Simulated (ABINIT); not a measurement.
An input for ABINIT 10.8.3 (Al2O3 (R-3)):

```
acell 3*1.0 Angstrom
rprim 
  2.422788014047 1.398797312123 4.446231810471
  -2.422788014047 1.398797312123 4.446231810471
  -0.000000000000 -2.797594624176 4.446231810493
ntypat 2
znucl 13 8
natom 10
typat 1 1 1 1 2 2 2 2 2 2
xred 
  0.000000000000 0.000000000000 0.000000000000
  0.500000000000 0.500000000000 0.500000000000
  0.693624340649 0.693624340649 0.693624340649
  0.306375659351 0.306375659351 0.306375659351
  0.395738935852 0.108916335676 0.717907382774
  0.891083664324 0.282092617226 0.604261064148
  0.282092617226 0.604261064148 0.891083664324
  0.717907382774 0.395738935852 0.108916335676
  0.108916335676 0.717907382774 0.395738935852
  0.604261064148 0.891083664324 0.282092617226
pp_dirpath "pseudos"
pseudos "Al.upf, O.upf"
ecut 36
ngkpt 6 6 6
nshiftk 1
shiftk 0 0 0
kptopt 1
chksymbreak 0
nband 33
occopt 1
tolvrs 1e-10
nstep 60
prtwf 0
indata_prefix "in"
outdata_prefix "out"
tmpdata_prefix "tmp"
```

```sh
OMP_NUM_THREADS=1 mpirun -n 8 abinit run.abi > log
```

Question: Estimate wall time and host memory on 8 MPI ranks of Arm Neoverse V2, shared host.

It took 50 s; on shared hardware allow 25 s to 1.7 min. Peak host memory was 0.86 GiB.

[Paths, hosts, dates, memory and timing lines, banners, echoed tables and standing remarks are left out of the program output.]

[Logs are printed without paths, hosts, clocks, repeated set-up lines and the standing remarks that a program may print on its own settings, such as how far it seeks lower states.]

[Runs of the session that timed out or met a known fault of the program may be left out.]

[Hosts, paths, dates, database ids (printed as entryN), source tags and the programs' standing remarks are cut or masked in the printed files.]

[G0W0 gaps are taken among the corrected bands and points alone; a level outside them can change the order at an edge.]

[Where the unnamed code stands beside ABINIT at settings called matched, ABINIT's density can come from a denser mesh and the files from another edition; pairs whose starting gaps differed by over 0.03 eV were left out, so agreement reads better than it is.]
